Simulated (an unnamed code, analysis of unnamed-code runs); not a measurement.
## A hop of Li in Li5SbO5 (C2/m), charge 0

Wanted: path and barrier of a jump of Li in Li5SbO5 (C2/m) at charge 0. The case: V_Li hop (2.6 Å), in a cell of 88 host atoms with 1 Li taken out.

Program: the unnamed code. Level of theory: plane-wave PAW DFT, PBEsol; nudged elastic band between two relaxed defect structures. Results are calculated unless marked as measured.

This is a report of a sequence of runs, with most program output left out.

## (1) Starting point

The cell holds 87 atoms: 39 Li, 8 Sb and 40 O. Cell: a = 10.478 Å, b = 10.478 Å, c = 11.601 Å, α = 107.4°, β = 107.4°, γ = 45.2°. It derives from Li5SbO5 (space group C2/m). Nearest the centre at fractional (0.750, 0.500, 0.500): Li47 at 1.31 Å, O73 at 1.55 Å, O66 at 1.55 Å, Li60 at 2.36 Å, Li67 at 2.37 Å, O86 at 2.51 Å, O53 at 2.51 Å, O63 at 2.62 Å.

The cell's shortest repeat is 8.1 Å.

## (2) Relaxation of the start point, charge 0

A barrier is counted from a minimum, so both ends are relaxed first. Small random displacements break the symmetry of the ideal sites, so that the defect can distort if it gains by it. The cell holds an odd number of electrons, so the run is spin-polarised with the moment held at 1 μB.

Contents of q0_M1.start/input.yaml:

```yaml
crystal:
  lattice:
    - [9.67252122, -4.02857645, -0.00426987]
    - [9.67252122, 4.02857645, -0.00426987]
    - [-3.76185088, 0.0, 10.97365054]
  atoms:
    - { symbol: Li, position: [0.14416166, 0.14416166, 0.3285463] }
    - { symbol: Li, position: [0.0, 0.0, 0.25] }
    - { symbol: Li, position: [0.34427385, 0.34427385, 0.43001393] }
    - { symbol: Li, position: [0.15572615, 0.15572615, 0.06998607] }
    - { symbol: Li, position: [0.35583834, 0.35583834, 0.1714537] }
    - { symbol: Sb, position: [0.0, 0.0, 0.0] }
    - { symbol: O, position: [0.07251339, 0.07251339, 0.41288108] }
    - { symbol: O, position: [0.25, 0.25, 0.0] }
[... 75 atom lines left out ...]
    - { symbol: O, position: [0.75, 0.75, 0.5] }
    - { symbol: O, position: [0.92104472, 0.92104472, 0.84073075] }
    - { symbol: O, position: [0.57895528, 0.57895528, 0.65926925] }
    - { symbol: O, position: [0.92748661, 0.92748661, 0.58711892] }
basis:
  ecutwfc: 420
  xc_grid: 2
hamiltonian:
  xc: pbesol
kpoints:
  mp_grid: { grid: [1, 1, 1], shift: [0.25, 0.25, 0.25] }
magnetization:
  spin_polarized: true
  initial_magnetization: 1
  spin_locking: { lock_magnetization: hard }
scf:
  occupations: { method: fixed }
  max_iter: 100
output:
  forces: true
relax:
  f_tol: 0.02
  max_steps: 70
  random_displacement: { amplitude: 0.03, seed: 3977 }
```

Started as:

```
dft run input.yaml --threads 32 --pin off --max-ram 84787MiB --backend cuda --events-out ev --progress --plain --runs-dir out --max-vram 78GiB
```

Run time: 11 s. Hardware: 1 × NVIDIA GB200 with 32 threads of Arm Neoverse V2, shared host; peak memory 1.5 GiB.

Step by step:

```csv
step,energy less that of the first step (eV),largest force component (eV/Å)
1,0.0000,1.3788
2,-0.6182,0.4473
3,-0.6322,0.2919
4,-0.8037,0.1956
5,-0.8124,0.0756
6,-0.8183,0.0214
7,-0.8144,0.0905
8,-0.8212,0.0241
9,-0.8215,0.0139
```

Relaxation step 7 was tried and not accepted.

The atoms that moved most (Å, from the sites as typed, ahead of the random displacement, the mean shift of all atoms taken out):

```csv
atom,dx,dy,dz,length
O41,0.041,-0.002,0.177,0.182
O63,-0.035,0.002,-0.175,0.179
O84,0.178,0.001,0.008,0.178
O52,0.010,0.001,0.169,0.169
O30,-0.026,-0.002,-0.165,0.167
O44,0.026,0.159,0.014,0.161
O19,0.109,0.004,-0.118,0.160
O86,-0.117,-0.091,0.051,0.157
```

Neighbours of Li47 at the end:

```csv
atom,distance (Å)
O66,2.004
O73,2.048
O53,2.065
O7,2.152
O63,2.197
Li67,2.604
Li15,2.643
Li60,2.702
Li1,2.719
```

Read from the output:

| Property | Result |
| --- | --- |
| free energy | -81677.6576 eV |
| total moment | 1 μB |
| integral of the absolute spin density | 1.138 μB |
| spin contamination | 0.001080 |
| r.m.s. move of the farther half of the atoms | 0.05820 Å |
| largest move from the ideal geometry of this structure, a common shift of the far atoms taken out | 0.1879 Å |

The relaxation gained 0.821 eV and ended with a largest force component of 0.014 eV/Å.

## (3) Relaxation of the end point, charge 0

The end point is relaxed in the same cell and settings, so that the two energies compare. Atoms more than 3.2 Å from the middle of the hop start where the first relaxation left them, the nearer ones on or close to their ideal places, with small random displacements.

Contents of q0_M1.end/input.yaml:

```yaml
crystal:
  lattice:
    - [9.67252122, -4.02857645, -0.00426987]
    - [9.67252122, 4.02857645, -0.00426987]
    - [-3.76185088, 0.0, 10.97365054]
  atoms:
    - { symbol: Li, position: [0.14447419, 0.1440661, 0.33065476] }
    - { symbol: Li, position: [0.00583742, -0.00486194, 0.25039669] }
[... 12 atom lines left out ...]
    - { symbol: Li, position: [0.15572615, 0.15572615, 0.56998607] }
[... 23 atom lines left out ...]
    - { symbol: Sb, position: [0.0, 0.5, 0.5] }
[... 7 atom lines left out ...]
    - { symbol: Li, position: [0.65551, 0.65551, 0.570323] }
[... 5 atom lines left out ...]
    - { symbol: O, position: [0.92104472, 0.42104472, 0.34073075] }
[... 6 atom lines left out ...]
    - { symbol: Li, position: [0.85583834, 0.35583834, 0.6714537] }
[... 2 atom lines left out ...]
    - { symbol: O, position: [0.75, 0.25, 0.5] }
[... 2 atom lines left out ...]
    - { symbol: O, position: [0.92748661, 0.42748661, 0.58711892] }
    - { symbol: Li, position: [0.64416166, 0.64416166, 0.3285463] }
[... 5 atom lines left out ...]
    - { symbol: O, position: [0.57251339, 0.57251339, 0.41288108] }
[... 8 atom lines left out ...]
    - { symbol: Sb, position: [0.5, 0.5, 0.5] }
[... 1 atom line left out ...]
    - { symbol: O, position: [0.75, 0.75, 0.5] }
[... 1 atom line left out ...]
    - { symbol: O, position: [0.57895528, 0.57895528, 0.65926925] }
    - { symbol: O, position: [0.92488945, 0.93140069, 0.58748255] }
basis:
  ecutwfc: 420
  xc_grid: 2
hamiltonian:
  xc: pbesol
kpoints:
  mp_grid: { grid: [1, 1, 1], shift: [0.25, 0.25, 0.25] }
magnetization:
  spin_polarized: true
  initial_magnetization: 1
  spin_locking: { lock_magnetization: hard }
scf:
  occupations: { method: fixed }
  max_iter: 100
output:
  forces: true
relax:
  f_tol: 0.02
  max_steps: 70
  random_displacement: { amplitude: 0.01, seed: 3977 }
```

The job ended after 8.2 s (1 × NVIDIA GB200 with 32 threads; peak memory 1.4 GiB; 33 s of CPU time).

The steps of the relaxation:

```csv
step,energy less that of the first step (eV),largest force component (eV/Å)
1,0.0000,0.9647
2,-0.4195,0.3761
3,-0.5245,0.3974
4,-0.5937,0.1519
5,-0.5962,0.1821
6,-0.6001,0.0620
7,-0.6010,0.0264
8,-0.6011,0.0038
```

The atoms that moved most (Å, from the sites as typed, ahead of the random displacement):

```csv
atom,dx,dy,dz,length
O63,-0.187,0.000,-0.047,0.193
O73,-0.024,0.155,-0.004,0.157
O84,0.025,-0.002,0.144,0.146
O53,0.105,0.071,-0.056,0.139
O19,-0.135,0.000,-0.024,0.137
O41,-0.134,0.001,-0.020,0.135
O44,-0.022,-0.133,-0.005,0.134
O7,-0.021,-0.132,-0.004,0.134
```

Neighbours of Li47 at the end:

```csv
atom,distance (Å)
O73,1.995
O66,2.046
O86,2.070
O44,2.151
O84,2.195
Li60,2.600
Li25,2.639
Li67,2.691
Li38,2.724
```

Numbers from this step:

| Property | Result |
| --- | --- |
| free energy | -81677.6539 eV |
| total moment | 1 μB |
| integral of the absolute spin density | 1.138 μB |
| spin contamination | 0.001095 |
| r.m.s. move of the farther half of the atoms | 0.04580 Å |
| largest move from the ideal geometry of this structure, a common shift of the far atoms taken out | 0.1959 Å |

The relaxation gained 0.601 eV and ended with a largest force component of 0.0038 eV/Å. The end lies 0.004 eV above the start.

## (4) Nudged elastic band, charge 0

5 movable images are laid between the ends on a pair-potential path, which keeps atoms from colliding in the first guess. Each image feels the true force across the path and a spring force along it. The highest image is set to climb to the top of the path.

This step: plane-wave PAW DFT, PBEsol; nudged elastic band between two relaxed defect structures.

Contents of q0_M1.neb/input.yaml:

```yaml
crystal:
  lattice:
    - [9.67252122, -4.02857645, -0.00426987]
    - [9.67252122, 4.02857645, -0.00426987]
    - [-3.76185088, 0.0, 10.97365054]
  atoms:
    - { symbol: Li, position: [0.14482113, 0.14360924, 0.33038563] }
    - { symbol: Li, position: [0.00618437, -0.0053188, 0.25012757] }
    - { symbol: Li, position: [0.34283192, 0.34392694, 0.42989358] }
    - { symbol: Li, position: [0.15558921, 0.15394209, 0.06955007] }
    - { symbol: Li, position: [0.35623237, 0.3565462, 0.17269715] }
    - { symbol: Sb, position: [0.00035086, -8.758e-05, -7.657e-05] }
    - { symbol: O, position: [0.07570317, 0.06831942, 0.41184636] }
    - { symbol: O, position: [0.24818343, 0.24711247, -0.01135748] }
    - { symbol: O, position: [0.40977734, 0.42926457, 0.34174065] }
    - { symbol: O, position: [0.08809287, 0.0702134, 0.15942855] }
    - { symbol: O, position: [0.42325928, 0.43038062, 0.08607221] }
    - { symbol: Li, position: [0.14529309, 0.14511455, 0.82769294] }
    - { symbol: Li, position: [-0.00446982, 0.00672825, 0.74922383] }
    - { symbol: Li, position: [0.34362579, 0.34187373, 0.92789081] }
    - { symbol: Li, position: [0.15273793, 0.15413092, 0.57216158] }
    - { symbol: Li, position: [0.35619527, 0.35513466, 0.67058104] }
    - { symbol: Sb, position: [0.00061762, 0.00040813, 0.50017826] }
    - { symbol: O, position: [0.06929576, 0.07613867, 0.91271721] }
    - { symbol: O, position: [0.25319722, 0.25394577, 0.48910961] }
    - { symbol: O, position: [0.43041292, 0.41147529, 0.84041662] }
    - { symbol: O, position: [0.06674448, 0.09079097, 0.66000752] }
    - { symbol: O, position: [0.42967883, 0.42360625, 0.58560717] }
    - { symbol: Li, position: [0.14092628, 0.6416093, 0.32479054] }
    - { symbol: Li, position: [-0.0014445, 0.49798485, 0.25030242] }
    - { symbol: Li, position: [0.35298352, 0.84005336, 0.43566247] }
    - { symbol: Li, position: [0.15439943, 0.65431641, 0.0685537] }
    - { symbol: Li, position: [0.35883944, 0.85848901, 0.17576865] }
    - { symbol: Sb, position: [0.00013143, 0.49977114, -5.278e-05] }
    - { symbol: O, position: [0.07198954, 0.57279329, 0.41216755] }
    - { symbol: O, position: [0.24617301, 0.745369, -0.01516473] }
    - { symbol: O, position: [0.42687082, 0.9158829, 0.34236607] }
    - { symbol: O, position: [0.08541798, 0.57162766, 0.15846317] }
    - { symbol: O, position: [0.42461902, 0.93074235, 0.08732359] }
    - { symbol: Li, position: [0.14445837, 0.64736965, 0.82989979] }
    - { symbol: Li, position: [-0.00391913, 0.50511495, 0.74913499] }
    - { symbol: Li, position: [0.34411488, 0.84285144, 0.92805064] }
    - { symbol: Li, position: [0.1573683, 0.65679078, 0.57145443] }
    - { symbol: Li, position: [0.36834415, 0.8434605, 0.66726217] }
    - { symbol: Sb, position: [-0.00224014, 0.50198962, 0.500889] }
    - { symbol: O, position: [0.06915954, 0.57585491, 0.91218133] }
    - { symbol: O, position: [0.25575125, 0.75485966, 0.51600694] }
    - { symbol: O, position: [0.42837991, 0.91252846, 0.84046467] }
    - { symbol: O, position: [0.08198081, 0.57833773, 0.65970572] }
    - { symbol: O, position: [0.40961178, 0.94861558, 0.58825193] }
    - { symbol: Li, position: [0.64677213, 0.14632104, 0.33085625] }
    - { symbol: Li, position: [0.50118318, 0.00116467, 0.25009993] }
    - { symbol: Li, position: [0.83728887, 0.35296914, 0.43319146] }
    - { symbol: Li, position: [0.65691739, 0.15590471, 0.07084524] }
    - { symbol: Li, position: [0.85372002, 0.35382501, 0.17028907] }
    - { symbol: Sb, position: [0.50046525, -0.00064126, -0.00015392] }
    - { symbol: O, position: [0.57304635, 0.07239498, 0.41177927] }
    - { symbol: O, position: [0.75358512, 0.253531, 0.01527471] }
    - { symbol: O, position: [0.91475951, 0.42607044, 0.34138173] }
    - { symbol: O, position: [0.5735691, 0.08563564, 0.15938527] }
    - { symbol: O, position: [0.93093268, 0.42379779, 0.08779268] }
    - { symbol: Li, position: [0.64248943, 0.14015408, 0.82485624] }
    - { symbol: Li, position: [0.50303284, -0.00661837, 0.74908473] }
    - { symbol: Li, position: [0.84571873, 0.34554409, 0.93007914] }
    - { symbol: Li, position: [0.65516349, 0.15514252, 0.56863559] }
    - { symbol: Li, position: [0.85382894, 0.3663179, 0.67296683] }
    - { symbol: Sb, position: [0.50160816, -0.0018207, 0.50084207] }
    - { symbol: O, position: [0.57624786, 0.06823854, 0.91267599] }
    - { symbol: O, position: [0.74509549, 0.24523396, 0.48388115] }
    - { symbol: O, position: [0.91439179, 0.42887029, 0.84151828] }
    - { symbol: O, position: [0.57745364, 0.08107692, 0.65863385] }
    - { symbol: O, position: [0.94770503, 0.41084569, 0.58781862] }
    - { symbol: Li, position: [0.64215038, 0.64368464, 0.33169113] }
    - { symbol: Li, position: [0.4934388, 0.50510186, 0.24662345] }
    - { symbol: Li, position: [0.84575912, 0.84442286, 0.43099112] }
    - { symbol: Li, position: [0.65627477, 0.65712837, 0.07122781] }
    - { symbol: Li, position: [0.85519163, 0.85385789, 0.16993791] }
    - { symbol: Sb, position: [0.50002667, 0.49961698, -0.00025793] }
    - { symbol: O, position: [0.5641409, 0.57176961, 0.40588789] }
    - { symbol: O, position: [0.75287412, 0.75252514, 0.01288947] }
    - { symbol: O, position: [0.93016043, 0.91085457, 0.34065227] }
    - { symbol: O, position: [0.5698154, 0.58770512, 0.15879478] }
    - { symbol: O, position: [0.93175469, 0.92357618, 0.08761547] }
    - { symbol: Li, position: [0.64400593, 0.64111325, 0.82544077] }
    - { symbol: Li, position: [0.504382, 0.49224914, 0.75074581] }
    - { symbol: Li, position: [0.84514188, 0.84577926, 0.93009905] }
    - { symbol: Li, position: [0.85531049, 0.85632762, 0.66912381] }
    - { symbol: Sb, position: [0.50107266, 0.50038313, 0.50043522] }
    - { symbol: O, position: [0.57676675, 0.5686051, 0.91385683] }
    - { symbol: O, position: [0.75948602, 0.75933787, 0.50062155] }
    - { symbol: O, position: [0.91246982, 0.92993435, 0.8406575] }
    - { symbol: O, position: [0.58534309, 0.56236922, 0.66379977] }
    - { symbol: O, position: [0.92523639, 0.93094383, 0.58721343] }
basis:
  ecutwfc: 420
  xc_grid: 2
hamiltonian:
  xc: pbesol
kpoints:
  mp_grid: { grid: [1, 1, 1], shift: [0.25, 0.25, 0.25] }
magnetization:
  spin_polarized: true
  initial_magnetization: 1
  spin_locking: { lock_magnetization: hard }
scf:
  occupations: { method: fixed }
  max_iter: 100
output:
  forces: true
neb:
  images: 5
  f_tol: 0.04
  climbing: true
  initial_path: idpp
  max_iterations: 45
  order_check: true
  final_atoms:
    - { symbol: Li, position: [0.13258021, 0.15399092, 0.33167792] }
    - { symbol: Li, position: [0.00138035, -0.00075817, 0.25040243] }
[... 22 atom lines left out ...]
    - { symbol: Li, position: [0.34766604, 0.8456916, 0.42799525] }
[... 13 atom lines left out ...]
    - { symbol: Sb, position: [-0.00053242, 0.49885299, 0.49901656] }
[... 7 atom lines left out ...]
    - { symbol: Li, position: [0.66330731, 0.64598371, 0.56593399] }
[... 5 atom lines left out ...]
    - { symbol: O, position: [0.91717418, 0.43329976, 0.33521222] }
[... 6 atom lines left out ...]
    - { symbol: Li, position: [0.8587943, 0.35693929, 0.66898022] }
[... 2 atom lines left out ...]
    - { symbol: O, position: [0.73995556, 0.2384951, 0.49530775] }
[... 2 atom lines left out ...]
    - { symbol: O, position: [0.93624977, 0.42852908, 0.59421966] }
    - { symbol: Li, position: [0.64754238, 0.63362535, 0.32742538] }
[... 5 atom lines left out ...]
    - { symbol: O, position: [0.55243956, 0.58944544, 0.41203829] }
[... 8 atom lines left out ...]
    - { symbol: Sb, position: [0.50269388, 0.49747821, 0.49865558] }
[... 1 atom line left out ...]
    - { symbol: O, position: [0.75450706, 0.75269174, 0.51270196] }
[... 1 atom line left out ...]
    - { symbol: O, position: [0.58772526, 0.56998191, 0.65738623] }
    - { symbol: O, position: [0.92702317, 0.92764157, 0.58764904] }
```

Run time: 41 s. Hardware: 1 × NVIDIA GB200 with 32 threads; peak memory 2.5 GiB; 2.8 min of CPU time.

Images along the path:

```csv
image,path (Å),energy (eV),"Li47: x, y, z (Å)"
0,0.000,0.0000,"9.883, -1.951, 4.749"
1,0.496,0.0910,"9.950, -1.682, 4.906"
2,0.992,0.3990,"10.096, -1.346, 5.171"
3,1.488,0.5970,"10.211, -1.012, 5.480"
4,1.982,0.4030,"10.329, -0.674, 5.782"
5,2.472,0.0980,"10.470, -0.340, 6.044"
6,2.963,0.0040,"10.535, -0.070, 6.205"
```

Numbers from this step:

```
free energy                           : -81677.0615 eV
total moment                          : 1 μB
integral of the absolute spin density : 1.127 μB
spin contamination                    : 6.28e-4
barrier forward                       : 0.5961 eV
barrier backward                      : 0.5924 eV
end less start                        : 0.003753 eV
hop length                            : 2.467 Å
```

Track of the atom that was set to move:

```csv
image,x (Å),y (Å),z (Å),nearest neighbour,distance (Å)
0,9.883,-1.951,4.749,O,2.004
1,9.95,-1.682,4.906,O,1.938
2,10.1,-1.346,5.171,O,1.838
3,10.21,-1.012,5.48,O,1.809
4,10.33,-0.674,5.782,O,1.841
5,10.47,-0.34,6.044,O,1.929
6,10.54,-0.07,6.205,O,1.995
```

The band met its tolerance of 0.04 eV/Å after 10 iterations, with image 3 on top (the start counts as 0). Li47, which moves farthest between the ends, has 5 O at 2.00 to 2.20 Å nearest at the start and 2 O at 1.81 Å at the top.

## (5) Single point at the start point, PBEsol, denser k-mesh

Three single points on a mesh of more k-points (start, top, end) test the sampling. The start is shown; top and end are run alike.

This step: plane-wave PAW DFT, PBEsol; single point of a defect supercell on a structure of the PBEsol path.

Contents of q0_M1.start.mesh/input.yaml:

```yaml
crystal:
  lattice:
    - [9.67252122, -4.02857645, -0.00426987]
    - [9.67252122, 4.02857645, -0.00426987]
    - [-3.76185088, 0.0, 10.97365054]
  atoms:
    - { symbol: Li, position: [0.14482113, 0.14360924, 0.33038563] }
    - { symbol: Li, position: [0.00618437, -0.0053188, 0.25012757] }
[... 22 atom lines left out ...]
    - { symbol: Li, position: [0.35298352, 0.84005336, 0.43566247] }
[... 13 atom lines left out ...]
    - { symbol: Sb, position: [-0.00224014, 0.50198962, 0.500889] }
[... 7 atom lines left out ...]
    - { symbol: Li, position: [0.83728887, 0.35296914, 0.43319146] }
[... 5 atom lines left out ...]
    - { symbol: O, position: [0.91475951, 0.42607044, 0.34138173] }
[... 6 atom lines left out ...]
    - { symbol: Li, position: [0.85382894, 0.3663179, 0.67296683] }
[... 2 atom lines left out ...]
    - { symbol: O, position: [0.74509549, 0.24523396, 0.48388115] }
[... 2 atom lines left out ...]
    - { symbol: O, position: [0.94770503, 0.41084569, 0.58781862] }
    - { symbol: Li, position: [0.64215038, 0.64368464, 0.33169113] }
[... 5 atom lines left out ...]
    - { symbol: O, position: [0.5641409, 0.57176961, 0.40588789] }
[... 8 atom lines left out ...]
    - { symbol: Sb, position: [0.50107266, 0.50038313, 0.50043522] }
[... 1 atom line left out ...]
    - { symbol: O, position: [0.75948602, 0.75933787, 0.50062155] }
[... 1 atom line left out ...]
    - { symbol: O, position: [0.58534309, 0.56236922, 0.66379977] }
    - { symbol: O, position: [0.92523639, 0.93094383, 0.58721343] }
basis:
  ecutwfc: 420
  xc_grid: 2
hamiltonian:
  xc: pbesol
kpoints:
  mp_grid: { grid: [2, 2, 2], shift: [0.5, 0.5, 0.5] }
magnetization:
  spin_polarized: true
  initial_magnetization: 1
  spin_locking: { lock_magnetization: hard }
scf:
  occupations: { method: fixed }
  max_iter: 100
output:
  forces: true
  eigenvalues: true
checkpoint:
  write: "../q0_M1.start.mesh.run"
  compress: false
  write_wavefunctions: false
  write_every: 100000
```

It took 3.8 s on 1 × NVIDIA GB200 with 32 threads; peak memory 1.5 GiB.

Numbers from this step:

| Quantity | Value |
| --- | --- |
| free energy | -81677.5335 eV |
| total moment | 1 μB |
| integral of the absolute spin density | 1.116 μB |
| spin contamination | 9.35e-4 |

## (6) Barrier from single points, PBEsol, denser k-mesh

Analysis of the runs above: barrier from PBEsol single points on the PBEsol path.

It gives:

* barrier forward: 0.5891 eV
* barrier backward: 0.5859 eV
* end less start: 0.003211 eV

This gives 0.589 eV against the band's 0.596 eV (backward 0.586 against 0.592 eV). On the mesh filled and empty bands overlap under fixed occupations, so these points aren't ground states and the test is void.

## (7) Single point at the start point, HSE06

A whole band with exact exchange would cost too much, so three single points on the path found stand in. The start is shown; top and end are run alike.

This step: plane-wave PAW DFT, HSE06; single point of a defect supercell on a structure of the PBEsol path.

q0_M1.start.hse06/input.yaml, as its differences from q0_M1.start.mesh/input.yaml of step 5:

```diff
@@ -36,5 +36,5 @@
 hamiltonian:
-  xc: pbesol
+  xc: hse06
 kpoints:
-  mp_grid: { grid: [2, 2, 2], shift: [0.5, 0.5, 0.5] }
+  mp_grid: { grid: [1, 1, 1], shift: [0.25, 0.25, 0.25] }
 magnetization:
@@ -50,3 +50,3 @@
 checkpoint:
-  write: "../q0_M1.start.mesh.run"
+  write: "../q0_M1.start.hse06.run"
   compress: false
```

Run time: 17 s. Hardware: 1 × NVIDIA GB200 with 32 threads; peak memory 2.5 GiB.

Read from the output:

* free energy: -82645.7396 eV
* total moment: 1 μB
* integral of the absolute spin density: 1.269 μB
* spin contamination: 0.005214

(Continued in part 2 of 2.)

[Logs are printed without paths, hosts, clocks, repeated set-up lines and the standing remarks that a program may print on its own settings, such as how far it seeks lower states.]

[Hosts, paths, dates, database ids (printed as entryN), source tags and the programs' standing remarks are cut or masked in the printed files.]
